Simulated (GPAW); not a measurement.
**Cost against accuracy in the optics of KTaO3**

How far do the settings move the optical read-outs of KTaO3?

Main program and level: GPAW 26.7.0; DFT, RPBE, plane-wave PAW (GPAW data sets), scalar-relativistic, RPA, optical limit.

### Step 1. The starting structure

It takes space group Pm-3m (No. 221, cubic). The conventional cell has a = 3.988 Å, b = 3.988 Å, c = 3.988 Å, α = 90.00°, β = 90.00°, γ = 90.00°. Ta has 6 O at 1.99 Å nearest. Nearest to K lie 12 O at 2.82 Å. Nearest to O lie 2 Ta at 1.99 Å and 4 K at 2.82 Å. Farther neighbours and most contacts between anions are not listed.

### Step 2. Ground state

First the ground state: is it a metal or has it a gap?

This step: DFT, RPBE, plane-wave PAW (GPAW data sets), scalar-relativistic, ground state (GPAW 26.7.0).

gs.py reads:

```python
from ase import Atoms
from ase.dft.bandgap import bandgap
from gpaw import GPAW, PW, FermiDirac

atoms = Atoms(['Ta', 'K', 'O', 'O', 'O'],
              cell=[[3.988300000000, 0.000000000000, 0.000000000000],
                    [0.000000000000, 3.988300000000, 0.000000000000],
                    [0.000000000000, 0.000000000000, 3.988300000000]],
              scaled_positions=[[0.000000000000, 0.000000000000, 0.000000000000],
                                [0.500000000000, 0.500000000000, 0.500000000000],
                                [0.000000000000, 0.000000000000, 0.500000000000],
                                [0.000000000000, 0.500000000000, 0.000000000000],
                                [0.500000000000, 0.000000000000, 0.000000000000]],
              pbc=[True, True, True])
atoms.calc = GPAW(mode=PW(500), xc='RPBE', kpts={'size': (6, 6, 6), 'gamma': True},
                  occupations=FermiDirac(0.05), maxiter=150, txt='gs.txt')
print('energy (eV)', atoms.get_potential_energy())
print('Fermi level (eV)', atoms.calc.get_fermi_level())
print('valence electrons', atoms.calc.get_number_of_electrons())
print('gap (eV)', bandgap(atoms.calc, output=None)[0])
print('direct gap (eV)', bandgap(atoms.calc, direct=True, output=None)[0])
atoms.calc.write('gs.gpw')
```

Launch:

```
$ OMP_NUM_THREADS=1 python gs.py
```

Numbers of over 12 decimals in the logs are rounded to 6 here.

The log of the run:

```text
__  _  _
 | _ |_)|_||  |
 |__||  | ||/\| - 26.7.0

Versions:
  Python: 3.12.14
  ASE:    3.29.0
  Numpy:  2.5.5
  Scipy:  1.18.1
  Libxc:  7.0.0

Input parameters:
  mode=PW(ecut=500.0),
  kpts=MonkhorstPack(size=(6, 6, 6), gamma=True),
  maxiter=150,
  occupations=Occupations(name='fermi-dirac', width=0.05, fixmagmom=False),
  xc=XC(name='RPBE')

Diagonalizing LCAO Hamiltonian
Converting LCAO to pw mode
   .---------.
[...]
|         26 |        13.824 |     0.000 |
|         27 |        13.824 |     0.000 |

Gap: 2.226 eV
Transition (v -> c):
  (s=0, k=18, n=19, [0.50, 0.50, 0.33]) -> (s=0, k=0, n=20, [0.00, 0.00, 0.00])
Direct/indirect transitions are different
Direct gap: 2.835 eV
Transition at: (s=0, k=0, n=19, [0.00, 0.00, 0.00])

--- standard output ---
energy (eV) -36.622291
Fermi level (eV) 6.613942
valence electrons 40.0
gap (eV) 2.225674
direct gap (eV) 2.835350
[key lines of the parts left out:]
Converged in 9 steps
Free energy:     -36.622291
dipole moment: (-36.872760, -36.872760, -36.872760)  # |e|*Ang
```

Wall time 20 s (1 thread of AMD EPYC 7R43, shared host); peak memory 0.16 GiB.

This step gave:

| Item | Value |
| --- | --- |
| energy | -36.62 eV |
| Fermi energy | 6.614 eV |
| gap on the k-mesh | 2.226 eV |
| direct gap on the mesh | 2.835 eV |
| electrons | 40 |

There is a gap, 2.23 eV on this mesh (points off the mesh can give less), so no carriers' term is needed.

### Step 3. Bands for the response

At the fixed density, many empty bands are solved on the mesh of the response, since the spectrum sums over them.

This step: DFT, RPBE, plane-wave PAW (GPAW data sets), scalar-relativistic, bands at fixed density (GPAW 26.7.0).

nscf.py reads:

```python
from ase.dft.bandgap import bandgap
from gpaw import GPAW, FermiDirac

calc = GPAW('gs.gpw').fixed_density(kpts={'size': (8, 8, 8), 'gamma': True}, nbands=49, convergence={'bands': 43},
                                    occupations=FermiDirac(0.001), txt='nscf.txt')
print('gap (eV)', bandgap(calc, output=None)[0])
print('direct gap (eV)', bandgap(calc, direct=True, output=None)[0])
print('top band over the Fermi level (eV)', min(calc.get_eigenvalues(kpt=k)[42] for k in range(len(calc.get_ibz_k_points()))) - calc.get_fermi_level())
calc.write('full.gpw', mode='all')
```

Launch:

```
$ OMP_NUM_THREADS=1 python nscf.py
```

The log of the run:

```text
Diagonalizing LCAO Hamiltonian
Converting LCAO to pw mode
convergence criteria:
- Maximum integral of absolute [eigenst]ate change: 4e-08 eV^2 / valence electron
maximum number of iterations: 150

SCF iterations
|iter     |      energy | eigst |  dens |
|iter:   1||             | +3.02 |       |
|iter:   2||             | +1.86 |       |
|iter:   3||             | +0.77 |       |
[...]
|iter:  10||             | -6.66 |       |
|iter:  11||             | -7.32 |       |
|iter:  12||             | -7.83c|       |
SCF steps: 12
  __  _  _
 | _ |_)|_||  |
 |__||  | ||/\| - 26.7.0

Versions:
  Python: 3.12.14
  ASE:    3.29.0
  Numpy:  2.5.5
  Scipy:  1.18.1
  Libxc:  7.0.0

Input parameters:
  mode=PW(ecut=500.0),
  convergence={'bands': 43},
  gpts=array([21, 21, 21]),
  kpts=MonkhorstPack(size=(8, 8, 8), gamma=True),
  maxiter=150,
  nbands=49,
  occupations=Occupations(name='fermi-dirac', width=0.001, fixmagmom=False),
  parallel={},
  xc=XC(name='RPBE')

--- standard output ---
gap (eV) 2.221516
direct gap (eV) 2.835350
top band over the Fermi level (eV) 22.233125
```

Wall time 55 s (1 thread); peak memory 0.22 GiB.

This step gave:

| Item | Value |
| --- | --- |
| gap on the k-mesh | 2.222 eV |

### Step 4. Dielectric function, RPA

Transitions between filled and empty bands, summed over the zone, give the optical response, so mesh, band count and broadening shape it.

The induced potential is part of this response.

This step: DFT, RPBE, plane-wave PAW (GPAW data sets), scalar-relativistic, RPA, optical limit (GPAW 26.7.0).

df.py reads:

```python
from gpaw.response.df import DielectricFunction

df = DielectricFunction('full.gpw', frequencies={'type': 'nonlinear', 'domega0': 0.03, 'omega2': 8},
                        ecut=30,
                        eta=0.15,
                        nbands=43,
                        txt='df.txt')
for direction in ['x']:
    df.get_dielectric_function(xc='RPA', direction=direction, filename=f'df_{direction}.csv')
```

Launch:

```
$ OMP_NUM_THREADS=1 python df.py
```

The log of the run:

```text
Using integrator: PointIntegrator
NonLinearFrequencyDescriptor(from 0.000 to 93.938 eV, 535 points)
Nonperiodic BCs:  [False False False]
Using integrator: PointIntegrator
NonLinearFrequencyDescriptor(from 0.000 to 93.938 eV, 535 points)
Nonperiodic BCs:  [False False False]

Calculating chi0 body with:
    Ground state adapter containing:
    Number of spins: 1
    Number of kpoints: 512
    Number of irreducible kpoints: 35
    Number of completely occupied states: 20
    Number of partially occupied states: 20

    Linear response parametrization:
    q_c: [0.0, 0.0, 0.0]
[...]
Calculating chi0 optical extensions with:
    Ground state adapter containing:
    Number of spins: 1
    Number of kpoints: 512
    Number of irreducible kpoints: 35
    Number of completely occupied states: 20
    Number of partially occupied states: 20

    Linear response parametrization:
    Number of frequency points: 535
    Planewave cutoff: 30.0
    Number of bands: 43
    Number of planewaves: 27
    Broadening (eta): 0.15
Integrating chi0 head and wings.

Symmetries of q_c:
    Direct symmetries (Uq -> q): 48
    Indirect symmetries (TUq -> q): 0
In total 48 allowed symmetries.

35 groups of equivalent kpoints. 93.1640625% reduction.

Integral kind: spectral function wings
```

It took 13 s on 1 thread; peak memory 0.28 GiB.

Numbers from this step:

```
electronic dielectric constant ε∞, mean over x, y and z (by symmetry where fewer were run) : 4.730
main peak of Im epsilon, first axis                                                        : 5.124 eV
```

The Im ε, E ∥ x has structure finer than the step of the table below, so its rows give means over 0.5 eV, whole bins alone (the curve runs from 0 to 15.0 eV). Peaks (eV: height): 3.98: 5.67, 5.12: 6.34, 5.97: 5.82, 9.22: 4.29, 10.38: 5.11.

Values under the direct gap are tails of Lorentzian lines. The Im ε, E ∥ x by photon energy; means over each step:

photon energy (eV), Im ε, E ∥ x and a bar:
```
      0.5       0.02 
      1.0       0.04 
      1.5       0.07 
      2.0       0.13 #
      2.5       0.33 ##
      3.0       1.40 ########
      3.5       1.99 ###########
      4.0       4.91 ############################
      4.5       2.58 ###############
      5.0       5.16 #############################
      5.5       3.96 ######################
      6.0       5.32 ##############################
      6.5       2.83 ################
      7.0       1.11 ######
      7.5       1.48 ########
      8.0       2.12 ############
      8.5       2.34 #############
      9.0       3.77 #####################
      9.5       3.75 #####################
     10.0       3.95 ######################
     10.5       4.56 ##########################
     11.0       2.44 ##############
     11.5       1.75 ##########
     12.0       1.66 #########
     12.5       1.56 #########
     13.0       1.74 ##########
     13.5       1.91 ###########
     14.0       1.76 ##########
     14.5       1.18 #######
```

### Step 5. Long-range kernel, α = 0.5 with scissors of 1.5 eV

A model kernel that shifts strength to the edge, as excitons do.

This step: DFT, RPBE, plane-wave PAW (GPAW data sets), scalar-relativistic, linear-response TDDFT with the long-range kernel, α = 0.5, optical limit (GPAW 26.7.0).

df.py, as its differences from that of step 4:

```diff
@@ -6,4 +6,5 @@
                         nbands=43,
+                        eshift=1.5,
                         txt='df.txt')
 for direction in ['x']:
-    df.get_dielectric_function(xc='RPA', direction=direction, filename=f'df_{direction}.csv')
+    df.get_dielectric_function(xc='LR0.5', direction=direction, filename=f'df_{direction}.csv')
```

Launch:

```
$ OMP_NUM_THREADS=1 python df.py
```

The log of the run:

```text
Using integrator: PointIntegrator
NonLinearFrequencyDescriptor(from 0.000 to 93.938 eV, 535 points)
Nonperiodic BCs:  [False False False]
Using integrator: PointIntegrator
NonLinearFrequencyDescriptor(from 0.000 to 93.938 eV, 535 points)
Nonperiodic BCs:  [False False False]

Calculating chi0 body with:
    Ground state adapter containing:
    Number of spins: 1
    Number of kpoints: 512
    Number of irreducible kpoints: 35
    Number of completely occupied states: 20
    Number of partially occupied states: 20

    Linear response parametrization:
    q_c: [0.0, 0.0, 0.0]
[...]
Calculating chi0 optical extensions with:
    Ground state adapter containing:
    Number of spins: 1
    Number of kpoints: 512
    Number of irreducible kpoints: 35
    Number of completely occupied states: 20
    Number of partially occupied states: 20

    Linear response parametrization:
    Number of frequency points: 535
    Planewave cutoff: 30.0
    Number of bands: 43
    Number of planewaves: 27
    Broadening (eta): 0.15
Integrating chi0 head and wings.

Symmetries of q_c:
    Direct symmetries (Uq -> q): 48
    Indirect symmetries (TUq -> q): 0
In total 48 allowed symmetries.

35 groups of equivalent kpoints. 93.1640625% reduction.

Integral kind: spectral function wings
```

Run time: 14 s. Hardware: 1 thread; peak memory 0.26 GiB.

This step gave:

| Item | Value |
| --- | --- |
| electronic dielectric constant ε∞, mean over x, y and z (by symmetry where fewer were run) | 4.487 |
| main peak of Im epsilon, first axis | 5.387 eV |

The Im ε has structure finer than the step of the table below, so its rows give means over 0.5 eV, whole bins alone (the curve runs from 0 to 15.0 eV). Peaks (eV: height): base run 3.98: 5.67, 5.12: 6.34, 5.97: 5.82, 9.22: 4.29, 10.38: 5.11; long-range kernel, α = 0.5 with scissors of 1.5 eV 5.37: 8.15, 6.55: 7.73, 7.44: 6.17, 10.66: 4.70, 11.87: 4.87.

The runs together. The Im ε by photon energy; means over each step:

```
photon energy (eV)  base run  long-range kernel, α = 0.5 with scissors of 1.5 eV
               0.5    0.0178                                             0.00983
               1.0    0.0389                                              0.0205
               1.5    0.0694                                              0.0333
               2.0     0.126                                              0.0499
               2.5     0.325                                              0.0738
               3.0      1.40                                               0.113
               3.5      1.99                                               0.195
               4.0      4.91                                               0.512
               4.5      2.58                                                2.23
               5.0      5.16                                                3.37
               5.5      3.96                                                6.73
               6.0      5.32                                                3.42
               6.5      2.83                                                6.65
               7.0      1.11                                                4.43
               7.5      1.48                                                5.50
               8.0      2.12                                                2.54
               8.5      2.34                                                1.14
               9.0      3.77                                                1.70
               9.5      3.75                                                2.47
              10.0      3.95                                                2.79
              10.5      4.56                                                4.34
              11.0      2.44                                                3.92
              11.5      1.75                                                4.12
              12.0      1.66                                                4.12
              12.5      1.56                                                2.14
              13.0      1.74                                                1.62
              13.5      1.91                                                1.58
              14.0      1.76                                                1.51
              14.5      1.18                                                1.73
```

ε∞ goes from 4.73 to 4.49 and the main peak goes from 5.12 to 5.39 eV, at about the same cost with the bands' step included (this step alone took 14 s, against 13 s). Kernel and scissors change together here, so their effects are mixed.

### Step 6. Broadening, 0.5 eV

Only the lines' width or shape changes, not the transitions.

This step: DFT, RPBE, plane-wave PAW (GPAW data sets), scalar-relativistic, RPA, optical limit (GPAW 26.7.0).

df.py reads:

```python
from gpaw.response.df import DielectricFunction

df = DielectricFunction('full.gpw', frequencies={'type': 'nonlinear', 'domega0': 0.03, 'omega2': 8},
                        ecut=30,
                        eta=0.5,
                        nbands=43,
                        txt='df.txt')
for direction in ['x']:
    df.get_dielectric_function(xc='RPA', direction=direction, filename=f'df_{direction}.csv')
```

Launch:

```
$ OMP_NUM_THREADS=1 python df.py
```

The log of the run:

```text
Using integrator: PointIntegrator
NonLinearFrequencyDescriptor(from 0.000 to 93.938 eV, 535 points)
Nonperiodic BCs:  [False False False]
Using integrator: PointIntegrator
NonLinearFrequencyDescriptor(from 0.000 to 93.938 eV, 535 points)
Nonperiodic BCs:  [False False False]

Calculating chi0 body with:
    Ground state adapter containing:
    Number of spins: 1
    Number of kpoints: 512
    Number of irreducible kpoints: 35
    Number of completely occupied states: 20
    Number of partially occupied states: 20

    Linear response parametrization:
    q_c: [0.0, 0.0, 0.0]
[...]
Calculating chi0 optical extensions with:
    Ground state adapter containing:
    Number of spins: 1
    Number of kpoints: 512
    Number of irreducible kpoints: 35
    Number of completely occupied states: 20
    Number of partially occupied states: 20

    Linear response parametrization:
    Number of frequency points: 535
    Planewave cutoff: 30.0
    Number of bands: 43
    Number of planewaves: 27
    Broadening (eta): 0.5
Integrating chi0 head and wings.

Symmetries of q_c:
    Direct symmetries (Uq -> q): 48
    Indirect symmetries (TUq -> q): 0
In total 48 allowed symmetries.

35 groups of equivalent kpoints. 93.1640625% reduction.

Integral kind: spectral function wings
```

Wall time 13 s (1 thread); peak memory 0.27 GiB.

Numbers from this step:

- electronic dielectric constant ε∞, mean over x, y and z (by symmetry where fewer were run): 4.704
- main peak of Im epsilon, first axis: 5.182 eV

The Im ε has structure finer than the step of the table below, so its rows give means over 0.5 eV, whole bins alone (the curve runs from 0 to 15.0 eV). Peaks (eV: height): base run 3.98: 5.67, 5.12: 6.34, 5.97: 5.82, 9.22: 4.29, 10.38: 5.11; broadening, 0.5 eV 5.17: 4.04, 10.31: 3.64.

The runs together. Table of Im ε by photon energy; means over each step:

```
photon energy (eV)  base run  broadening, 0.5 eV
               0.5    0.0178              0.0576
               1.0    0.0389               0.126
               1.5    0.0694               0.220
               2.0     0.126               0.382
               2.5     0.325               0.729
               3.0      1.40                1.40
               3.5      1.99                2.28
               4.0      4.91                3.25
               4.5      2.58                3.24
               5.0      5.16                3.85
               5.5      3.96                3.92
               6.0      5.32                3.86
               6.5      2.83                2.87
               7.0      1.11                1.93
               7.5      1.48                1.87
               8.0      2.12                2.18
               8.5      2.34                2.57
               9.0      3.77                3.17
               9.5      3.75                3.42
              10.0      3.95                3.55
              10.5      4.56                3.45
              11.0      2.44                2.63
              11.5      1.75                2.04
              12.0      1.66                1.80
              12.5      1.56                1.70
              13.0      1.74                1.73
              13.5      1.91                1.76
              14.0      1.76                1.60
              14.5      1.18                1.34
```

ε∞ goes from 4.73 to 4.70 and the main peak goes from 5.12 to 5.18 eV, at about the same cost with the bands' step included (this step alone took 13 s, against 13 s).

[end of part 1 of 2]

[Machine, clock and banner lines and Python warnings are left out of the logs.]

[Logs are printed without paths, hosts, clocks, repeated set-up lines and the standing remarks that a program may print on its own settings, such as how far it seeks lower states.]

[Hosts, paths, dates, database ids (printed as entryN), source tags and the programs' standing remarks are cut or masked in the printed files.]
